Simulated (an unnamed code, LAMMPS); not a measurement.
# Site preference of a vacancy of O in glassy 94B2O3-6CaO (mol %) (77 atoms)

At which site of glassy 94B2O3-6CaO (mol %) (77 atoms) does a vacancy of O cost least, and what about the site decides it?

Calculated with the unnamed code; Kohn-Sham DFT, PBEsol, PAW (set soft_2), plane waves.

## 1. The starting structure

The cell holds 77 atoms: 30 B, 1 Ca and 46 O. Its edges and angles: a = 9.577 Å, b = 9.577 Å, c = 9.577 Å, α = 90.0°, β = 90.0°, γ = 90.0°. 77 atoms (30 B, 1 Ca, 46 O) placed at random at 1.98 g/cm³, melted at 3000 K for 20 ps at fixed volume with the Buckingham and Coulomb pair potential of Guillot and Sator (Geochim. Cosmochim. Acta 71, 1249 (2007)) with the boron terms of Wang et al. (J. Non-Cryst. Solids 498, 294 (2018)). Quenched from 3000 K to 300 K at 20 K/ps and fixed volume, held 10 ps at zero pressure.

What the set-up can't give: The quench rate of 20 K/ps is many orders above laboratory rates, so the cell is likely richer in defects and strain than a real sample. The starting topology of bonds comes from the classical model, and needn't be the one that DFT or experiment would give. Only the Γ point is sampled, in a cell whose shortest periodic width is 10 Å.

## 2. Single point at the start

The forces at the start show how far the geometry lies from a minimum of this functional.

File input.yaml:

```yaml
crystal:
  lattice:
    - [9.57667, 0.0, 0.0]
    - [0.0, 9.57667, 0.0]
    - [0.0, 0.0, 9.57667]
  atoms:
    - { symbol: B, position: [0.12388, 0.88957, 0.39872] }
    - { symbol: B, position: [0.0592, 0.69426, 0.98042] }
    - { symbol: B, position: [0.66772, 0.7473, 0.37737] }
    - { symbol: B, position: [0.46467, 0.85402, 0.20616] }
    - { symbol: B, position: [0.59792, 0.38911, 0.75804] }
    - { symbol: B, position: [0.06427, 0.36633, 0.84674] }
    - { symbol: B, position: [0.82279, 0.10116, 0.24578] }
    - { symbol: B, position: [0.77548, 0.87412, 0.76647] }
    - { symbol: B, position: [0.07299, 0.97748, 0.91308] }
    - { symbol: B, position: [0.3573, 0.99441, 0.49768] }
    - { symbol: B, position: [0.03386, 0.00659, 0.62766] }
    - { symbol: B, position: [0.2298, 0.44306, 0.53645] }
    - { symbol: B, position: [0.66157, 0.51589, 0.12659] }
    - { symbol: B, position: [0.03887, 0.4599, 0.33731] }
    - { symbol: B, position: [0.40531, 0.81435, 0.70642] }
    - { symbol: B, position: [0.089, 0.10839, 0.15638] }
    - { symbol: B, position: [0.91039, 0.39763, 0.09048] }
    - { symbol: B, position: [0.61504, 0.63795, 0.62397] }
    - { symbol: B, position: [0.33002, 0.23575, 0.16624] }
    - { symbol: B, position: [0.19432, 0.64576, 0.74637] }
    - { symbol: B, position: [0.34341, 0.33728, 0.89466] }
    - { symbol: B, position: [0.65893, 0.12926, 0.81214] }
    - { symbol: B, position: [0.94565, 0.2807, 0.60275] }
    - { symbol: B, position: [0.42287, 0.45148, 0.27013] }
    - { symbol: B, position: [0.93816, 0.73178, 0.31317] }
    - { symbol: B, position: [0.27091, 0.64996, 0.16827] }
    - { symbol: B, position: [0.44691, 0.27242, 0.47841] }
    - { symbol: B, position: [0.78243, 0.70477, 0.9931] }
    - { symbol: B, position: [0.72702, 0.2773, 0.44774] }
    - { symbol: B, position: [0.60784, 0.04654, 0.06532] }
    - { symbol: Ca, position: [0.92149, 0.57948, 0.62321] }
    - { symbol: O, position: [0.67107, 0.63784, 0.05376] }
    - { symbol: O, position: [0.81916, 0.79834, 0.6517] }
    - { symbol: O, position: [0.64848, 0.64794, 0.48198] }
    - { symbol: O, position: [0.68371, 0.27068, 0.77309] }
    - { symbol: O, position: [0.11509, 0.40322, 0.4495] }
    - { symbol: O, position: [0.40012, 0.30664, 0.27446] }
    - { symbol: O, position: [0.39451, 0.926, 0.61691] }
    - { symbol: O, position: [0.20824, 0.36288, 0.85055] }
    - { symbol: O, position: [0.98148, 0.13836, 0.57631] }
    - { symbol: O, position: [0.2609, 0.9361, 0.40827] }
    - { symbol: O, position: [0.98941, 0.39867, 0.21616] }
    - { symbol: O, position: [0.4633, 0.37967, 0.81913] }
    - { symbol: O, position: [0.99849, 0.35275, 0.71808] }
    - { symbol: O, position: [0.07895, 0.62305, 0.83725] }
    - { symbol: O, position: [0.05533, 0.8213, 0.2897] }
    - { symbol: O, position: [0.75892, 0.16187, 0.35986] }
    - { symbol: O, position: [0.79936, 0.77496, 0.3131] }
    - { symbol: O, position: [0.64033, 0.51808, 0.70782] }
    - { symbol: O, position: [0.286, 0.75431, 0.76289] }
    - { symbol: O, position: [0.35098, 0.27318, 0.02576] }
    - { symbol: O, position: [0.97128, 0.36582, 0.96439] }
    - { symbol: O, position: [0.96547, 0.09039, 0.23391] }
    - { symbol: O, position: [0.05828, 0.00417, 0.7709] }
    - { symbol: O, position: [0.06153, 0.90388, 0.53116] }
    - { symbol: O, position: [0.52647, 0.73914, 0.68761] }
    - { symbol: O, position: [0.40692, 0.13102, 0.4902] }
    - { symbol: O, position: [0.73144, 0.01382, 0.75748] }
    - { symbol: O, position: [0.20302, 0.56387, 0.62316] }
    - { symbol: O, position: [0.36195, 0.76415, 0.16095] }
    - { symbol: O, position: [0.35572, 0.38207, 0.52532] }
    - { symbol: O, position: [0.08598, 0.83796, 0.9593] }
    - { symbol: O, position: [0.21148, 0.16588, 0.20785] }
    - { symbol: O, position: [0.83944, 0.33506, 0.51692] }
    - { symbol: O, position: [0.76828, 0.41825, 0.1138] }
    - { symbol: O, position: [0.77145, 0.80995, 0.89639] }
    - { symbol: O, position: [0.55255, 0.49841, 0.22028] }
    - { symbol: O, position: [0.5801, 0.09696, 0.9316] }
    - { symbol: O, position: [0.5918, 0.30571, 0.48121] }
    - { symbol: O, position: [0.54954, 0.81604, 0.32201] }
    - { symbol: O, position: [0.50673, 0.9751, 0.13861] }
    - { symbol: O, position: [0.07566, 0.08025, 0.01438] }
    - { symbol: O, position: [0.91671, 0.65795, 0.02802] }
    - { symbol: O, position: [0.16161, 0.62994, 0.07747] }
    - { symbol: O, position: [0.98065, 0.59649, 0.36206] }
    - { symbol: O, position: [0.31087, 0.54136, 0.26307] }
    - { symbol: O, position: [0.74296, 0.06464, 0.12846] }
kpoints:
  mp_grid: { grid: [1, 1, 1] }
hamiltonian:
  xc: pbesol
scf:
  occupations: { method: fixed }
output:
  forces: true
```

Launch:

```sh
$ dft run input.yaml --threads 4 --pin off --max-ram 8192MiB --backend cpu --events-out ev --progress --plain --runs-dir out
```

Numbers of over 12 decimals in the logs are rounded to 6 here.

Output:

```text
Engine: dft, x86_64-unknown-linux-gnu
Pseudopotentials: kind: paw
Pseudopotential: B, paw, valence charge 3, recommended cutoff 420 eV (normal), B.paw
Pseudopotential: Ca, paw, valence charge 10, recommended cutoff 420 eV (normal), Ca.paw
Pseudopotential: O, paw, valence charge 6, recommended cutoff 420 eV (normal), O.paw
[... 3 lines on functional and potentials left out ...]
Crystal: 77 atoms, lattice volume = 878.301 Å³
Basis set: ecut = 420 eV, 17077 PW (Γ), exchange–correlation on 144×144×144 points (8 copies of the dense FFT grid, shifted against one another)
Bands: 265, of which v1, the nominal top of the filled ones, is band 188 counted from 1 (187 counted from 0)
Symmetry: 1 space group operations
Space group: P1 (ITA 1), of the structure as read, at distance tolerance 9.6e-5 Å
k-points: 1
[... 10 lines on functional and potentials left out ...]
Initial density: superposition of atomic densities (neutral atoms: chi_scale 0, normalization atom), corrected by the library's trained network
Initial wavefunctions: pseudopotential atomic-orbital guess
Functional: x = pbesol(κ = 0.804, μ = 0.123457), c = pbesol(β = 0.046)
SCF iter   1: F=—  HF=-32229.733029 eV  |F-HF|=—  |Δ(HF+E_count)|=         —  Δρ=1.29e-2  dr2=1.18e0  ethr=1.77e-3  ⟨swp⟩=7.0  Hψ=866  notcnv=0  defer=74
preconditioner: auto → Resta (q_TF=auto, 2.369 Å⁻¹)  ε∞=3.1  [insulator: Δε(μ)=4.002 eV  Ē_g=16.724 eV  n_scr=202 (ndim 8)  ℏωp=24.2 eV  f_vac=0.163  ε∞_Penn≈3.1]
SCF iter   2: F=—  HF=-32229.437859 eV  |F-HF|=—  |Δ(HF+E_count)|=   2.95e-1  Δρ=2.92e-3  dr2=4.97e-2  ethr=3.14e-4  ⟨swp⟩=3.0  Hψ=414  notcnv=0  defer=75
SCF iter   3: F=—  HF=-32229.435207 eV  |F-HF|=—  |Δ(HF+E_count)|=   2.65e-3  Δρ=1.36e-3  dr2=1.63e-2  ethr=1.32e-5  ⟨swp⟩=3.0  Hψ=333  notcnv=0  defer=53
automatic band count: iteration 3 solves 243 bands in place of 265: the levels show a gap, and the empty bands left out lie too high to hold charge; the band table lists the bands solved (type scf.n_extra_bands for more)
SCF iter   4: F=—  HF=-32229.435993 eV  |F-HF|=—  |Δ(HF+E_count)|=   7.87e-4  Δρ=8.01e-4  dr2=5.09e-3  ethr=4.33e-6  ⟨swp⟩=4.0  Hψ=339  notcnv=0  defer=53
SCF iter   5: F=—  HF=-32229.435411 eV  |F-HF|=—  |Δ(HF+E_count)|=   5.82e-4  Δρ=1.45e-4  dr2=2.81e-4  ethr=1.35e-6  ⟨swp⟩=2.0  Hψ=337  notcnv=0  defer=53
SCF iter   6: F=—  HF=-32229.435528 eV  |F-HF|=—  |Δ(HF+E_count)|=   1.17e-4  Δρ=5.89e-5  dr2=3.27e-5  ethr=7.48e-8  ⟨swp⟩=3.0  Hψ=386  notcnv=0  defer=53
SCF iter   7: F=—  HF=-32229.436853 eV  |F-HF|=—  |Δ(HF+E_count)|=   1.32e-3  Δρ=3.09e-5  dr2=8.18e-6  ethr=8.70e-9  ⟨swp⟩=3.0  Hψ=385  notcnv=0  defer=53
SCF iter   8: F=—  HF=-32229.436857 eV  |F-HF|=—  |Δ(HF+E_count)|=   3.99e-6  Δρ=7.65e-6  dr2=5.96e-7  ethr=2.18e-9  ⟨swp⟩=3.0  Hψ=336  notcnv=0  defer=53
SCF iter   9: F=—  HF=-32229.436858 eV  |F-HF|=—  |Δ(HF+E_count)|=   1.17e-6  Δρ=5.64e-6  dr2=2.34e-7  ethr=2.66e-11  ⟨swp⟩=5.0  Hψ=766  notcnv=0
SCF iter  10: F=-32229.436858 eV  HF=-32229.436858 eV  |F-HF|=2.43e-8  |Δ(HF+E_count)|=   7.40e-8  Δρ=1.07e-6  dr2=1.35e-8  ethr=2.66e-11  ⟨swp⟩=5.0  Hψ=763  notcnv=0
SCF 1 converged in 10 iterations: F = -32229.436858 eV  dr2 = 1.35e-8
  greatest PAW one-centre occupation: 0.995 electrons in one spin orbital (limit 2), on the Ca atom at site 30 (counted from 0), in its partial waves of l = 0
SCF converged after 10 iterations
Free energy (F): -32229.436858 eV
Harris-Foulkes:  -32229.436858 eV  (|F-HF|=2.43e-8)
Internal energy: -32229.436858 eV  (E = F + TS)
E sigma→0 (E₀):  -32229.436858 eV
Fermi energy:    2.449096 eV
--- Per-component energies (eV) ---
  E_band       = -2369.825191
  E_kinetic    = 9744.149586
  E_local      = -26294.578539  (includes V_loc(G=0)·N_el)
  E_nonlocal   = 2637.670690
  E_hartree    = 9446.566412
  E_xc         = -4372.451558
  E_vxc        = -5515.491209  (∫ρ·V_xc dr)
  E_paw        = -10148.816532  (= ΣΔE_a)
  E_vpaw       = -1834.826486  (= ΣTr[D̂ρ^β])
  E_aug_tail   = 0.117512  (compensation charges beyond the density's cutoff)
  E_ewald      = -13244.277797
  E_core_change = 2.183366  (= ΣΔE_core)
  E_smearing   = -0.000000  (= −TS)
  E_closure    = -0.000000  (closes the sum)
  Σ components = -32229.436858   (vs F -32229.436858, Δ=0.00e0)
--- Forces (eV/Å), atoms counted from 1 ---
  atom   1  B      0.11600869     0.28810524     1.75676285
  atom   2  B      0.35247900     0.88940043    -0.26658137
  atom   3  B     -1.05148566     0.84210314    -1.17926416
  atom   4  B      1.42840572    -1.10578657     0.37725282
  atom   5  B     -1.30742136    -0.83321031     1.52640384
  atom   6  B     -0.34483483    -0.29848128     2.24877364
  atom   7  B     -0.67414648     0.62570363    -1.12607875
  atom   8  B      0.06034398    -1.18833275    -0.97945540
  atom   9  B     -0.10984789    -2.96353946     0.77714856
  atom  10  B     -0.33088881     1.07861017     1.32676334
  atom  11  B     -0.44944986     2.00842302     0.65905547
  atom  12  B     -1.02236558     1.57304949    -0.13918597
  atom  13  B      0.86823530    -0.64597312     0.54068036
  atom  14  B     -1.36851710     0.97825108    -1.11242166
[...]
atom  76  O     -0.41338889    -0.42110481     0.12124894
  atom  77  O     -1.08152856     0.10807745    -0.43191445
  max |Σ_I F_I| component: 1.58e-5 eV/Å
```

Elapsed: 4.3 s, on 4 threads of AMD EPYC 7R13 (Zen 3), shared host; peak memory 1.1 GiB; 15 s of CPU time.

In the SCF lines HF is the Harris–Foulkes energy and dr2 the Hartree energy of the density residual, in eV; the loop may stop once dr2 is under the threshold and the program's other checks hold. Hψ counts applications of the Hamiltonian.

The r.m.s. force at the start is 0.99 eV/Å.

## 3. Relaxation

The atoms are relaxed in the fixed cell, aiming at the force tolerance of the input.

File input.yaml:

```yaml
crystal:
  lattice:
    - [9.57667, 0.0, 0.0]
    - [0.0, 9.57667, 0.0]
    - [0.0, 0.0, 9.57667]
  atoms:
    [... the 77 atom lines of step 2 ...]
kpoints:
  mp_grid: { grid: [1, 1, 1] }
hamiltonian:
  xc: pbesol
scf:
  occupations: { method: fixed }
output:
  forces: true
relax:
  f_tol: 0.05
  max_steps: 120
```

Output:

```text
[...]
Crystal: 77 atoms, lattice volume = 878.301 Å³
Basis set: ecut = 420 eV, 17077 PW (Γ), exchange–correlation on 144×144×144 points (8 copies of the dense FFT grid, shifted against one another)
Bands: 265, of which v1, the nominal top of the filled ones, is band 188 counted from 1 (187 counted from 0)
Symmetry: 1 space group operations
[...]
k-points: 1
[...]
SCF iter   1: F=—  HF=-32229.733029 eV  |F-HF|=—  |Δ(HF+E_count)|=         —  Δρ=1.29e-2  dr2=1.18e0  ethr=1.77e-3  ⟨swp⟩=7.0  Hψ=866  notcnv=0  defer=74
[...]
SCF iter   7: F=-32229.436853 eV  HF=-32229.436854 eV  |F-HF|=2.32e-7  |Δ(HF+E_count)|=   2.11e-5  Δρ=3.24e-5  dr2=8.85e-6  ethr=8.22e-9  ⟨swp⟩=5.0  Hψ=687  notcnv=0
SCF 1 converged in 7 iterations: F = -32229.436853 eV  dr2 = 8.85e-6
[...]
relax step   1: F+E_penalty+E_count = -32229.43685347 eV  Δ(F+E_penalty+E_count) = +0.000e0 eV  max|allowed force component| = 4.126e0 eV/Å  Δτ_max = 0.0000 Å  (7 SCF iters, dr2 threshold 6.25e-5 eV, accepted)
[... from here on, the SCF cycles and remarks between the steps are left out ...]
relax step   2: F+E_penalty+E_count = -32233.34125445 eV  Δ(F+E_penalty+E_count) = -3.904e0 eV  max|allowed force component| = 2.124e0 eV/Å  Δτ_max = 0.1948 Å  (7 SCF iters, dr2 threshold 1.00e-4 eV, accepted)
relax step   3: F+E_penalty+E_count = -32235.48801744 eV  Δ(F+E_penalty+E_count) = -2.147e0 eV  max|allowed force component| = 7.187e-1 eV/Å  Δτ_max = 0.1978 Å  (7 SCF iters, dr2 threshold 1.00e-4 eV, accepted)
relax step   4: F+E_penalty+E_count = -32236.32598284 eV  Δ(F+E_penalty+E_count) = -8.380e-1 eV  max|allowed force component| = 7.194e-1 eV/Å  Δτ_max = 0.1685 Å  (7 SCF iters, dr2 threshold 5.91e-5 eV, accepted)
relax step   5: F+E_penalty+E_count = -32236.99779256 eV  Δ(F+E_penalty+E_count) = -6.718e-1 eV  max|allowed force component| = 4.096e-1 eV/Å  Δτ_max = 0.1961 Å  (7 SCF iters, dr2 threshold 5.93e-5 eV, accepted)
relax step   6: F+E_penalty+E_count = -32237.38331050 eV  Δ(F+E_penalty+E_count) = -3.855e-1 eV  max|allowed force component| = 4.123e-1 eV/Å  Δτ_max = 0.2000 Å  (7 SCF iters, dr2 threshold 5.44e-5 eV, accepted)
relax step   7: F+E_penalty+E_count = -32237.76345627 eV  Δ(F+E_penalty+E_count) = -3.801e-1 eV  max|allowed force component| = 4.289e-1 eV/Å  Δτ_max = 0.2000 Å  (7 SCF iters, dr2 threshold 5.51e-5 eV, accepted)
relax step   8: F+E_penalty+E_count = -32237.94946687 eV  Δ(F+E_penalty+E_count) = -1.860e-1 eV  max|allowed force component| = 3.790e-1 eV/Å  Δτ_max = 0.1933 Å  (7 SCF iters, dr2 threshold 1.00e-4 eV, accepted)
relax step   9: F+E_penalty+E_count = -32238.10247484 eV  Δ(F+E_penalty+E_count) = -1.530e-1 eV  max|allowed force component| = 1.823e-1 eV/Å  Δτ_max = 0.2000 Å  (6 SCF iters, dr2 threshold 1.00e-4 eV, accepted)
relax step  10: F+E_penalty+E_count = -32238.16563628 eV  Δ(F+E_penalty+E_count) = -6.316e-2 eV  max|allowed force component| = 1.041e-1 eV/Å  Δτ_max = 0.2000 Å  (7 SCF iters, dr2 threshold 7.70e-6 eV, accepted)
relax step  11: F+E_penalty+E_count = -32238.17075762 eV  Δ(F+E_penalty+E_count) = -5.121e-3 eV  max|allowed force component| = 2.530e-1 eV/Å  Δτ_max = 0.1789 Å  (8 SCF iters, dr2 threshold 2.51e-6 eV, accepted)
relax step  12: F+E_penalty+E_count = -32238.18922943 eV  Δ(F+E_penalty+E_count) = -1.847e-2 eV  max|allowed force component| = 3.713e-1 eV/Å  Δτ_max = 0.0995 Å  (6 SCF iters, dr2 threshold 2.08e-5 eV, accepted)
relax step  13: F+E_penalty+E_count = -32238.19595843 eV  Δ(F+E_penalty+E_count) = -6.729e-3 eV  max|allowed force component| = 2.022e-1 eV/Å  Δτ_max = 0.0418 Å  (5 SCF iters, dr2 threshold 1.00e-4 eV, accepted)
relax step  14: F+E_penalty+E_count = -32238.21129059 eV  Δ(F+E_penalty+E_count) = -1.533e-2 eV  max|allowed force component| = 1.790e-1 eV/Å  Δτ_max = 0.2000 Å  (7 SCF iters, dr2 threshold 1.21e-5 eV, accepted)
relax step  15: F+E_penalty+E_count = -32238.20357829 eV  Δ(F+E_penalty+E_count) = +7.712e-3 eV  max|allowed force component| = 1.874e-1 eV/Å  Δτ_max = 0.0869 Å  (7 SCF iters, dr2 threshold 9.50e-6 eV, rejected (line search))
relax step  16: F+E_penalty+E_count = -32238.22016605 eV  Δ(F+E_penalty+E_count) = -8.875e-3 eV  max|allowed force component| = 8.647e-2 eV/Å  Δτ_max = 0.0354 Å  (8 SCF iters, accepted)
relax step  17: F+E_penalty+E_count = -32238.22375988 eV  Δ(F+E_penalty+E_count) = -3.594e-3 eV  max|allowed force component| = 8.406e-2 eV/Å  Δτ_max = 0.1000 Å  (9 SCF iters, accepted)
relax step  18: F+E_penalty+E_count = -32238.22705196 eV  Δ(F+E_penalty+E_count) = -3.292e-3 eV  max|allowed force component| = 3.620e-2 eV/Å  Δτ_max = 0.0211 Å  (8 SCF iters, accepted)
SCF converged after 8 iterations
Free energy (F): -32238.227052 eV
[...]
Internal energy: -32238.227052 eV  (E = F + TS)
E sigma→0 (E₀):  -32238.227052 eV
Fermi energy:    1.865780 eV
[...]
--- Forces (eV/Å), atoms counted from 1 ---
  atom   1  B     -0.00035771     0.01656115    -0.00803395
  atom   2  B      0.00275069    -0.01857221     0.01747710
  atom   3  B     -0.00734465     0.00129779    -0.00163246
  atom   4  B      0.02136170    -0.01098074     0.01148267
  atom   5  B     -0.01578659    -0.01606475    -0.01137254
  atom   6  B     -0.00029755    -0.03363482     0.00768705
  atom   7  B     -0.00318489    -0.01299764     0.00136774
  atom   8  B      0.01993487     0.00319501     0.00017728
  atom   9  B      0.02526384    -0.00033011     0.00153927
  atom  10  B      0.00279767     0.00229846    -0.00592469
  atom  11  B     -0.00602117    -0.01261756     0.00209095
  atom  12  B     -0.00158856     0.00818852     0.01000421
  atom  13  B     -0.00777978    -0.01029307    -0.02410924
  atom  14  B      0.00493998    -0.00850286    -0.00695641
[...]
atom  76  O      0.02289405    -0.00029180     0.00976677
  atom  77  O      0.00301078     0.00802379    -0.00126126
  max |Σ_I F_I| component: 4.36e-5 eV/Å
--- Relaxed structure (18 steps of the walk, 17 accepted, 0 SCFs on fresh bases) ---
  F+E_penalty+E_count = -32238.22705196 eV   max|allowed force component| = 3.620e-2 eV/Å
  atoms:
    - { symbol: B, position: [0.096248, 0.901686, 0.471746] }
    - { symbol: B, position: [0.093285, 0.710990, 0.934089] }
    - { symbol: B, position: [0.654356, 0.703195, 0.396245] }
    - { symbol: B, position: [0.503625, 0.809484, 0.203779] }
[...]
- { symbol: O, position: [0.768723, 0.078495, 0.136611] }
```

Run time: 58 s. Hardware: 4 threads; peak memory 1.1 GiB.

The relaxation converged after 18 steps, 8.79 eV below its start, with a largest force component of 0.036 eV/Å.

(Part 1 of 3 ends here.)

[Logs are printed without paths, hosts, clocks, repeated set-up lines and the standing remarks that a program may print on its own settings, such as how far it seeks lower states.]

[Hosts, paths, dates, database ids (printed as entryN), source tags and the programs' standing remarks are cut or masked in the printed files.]
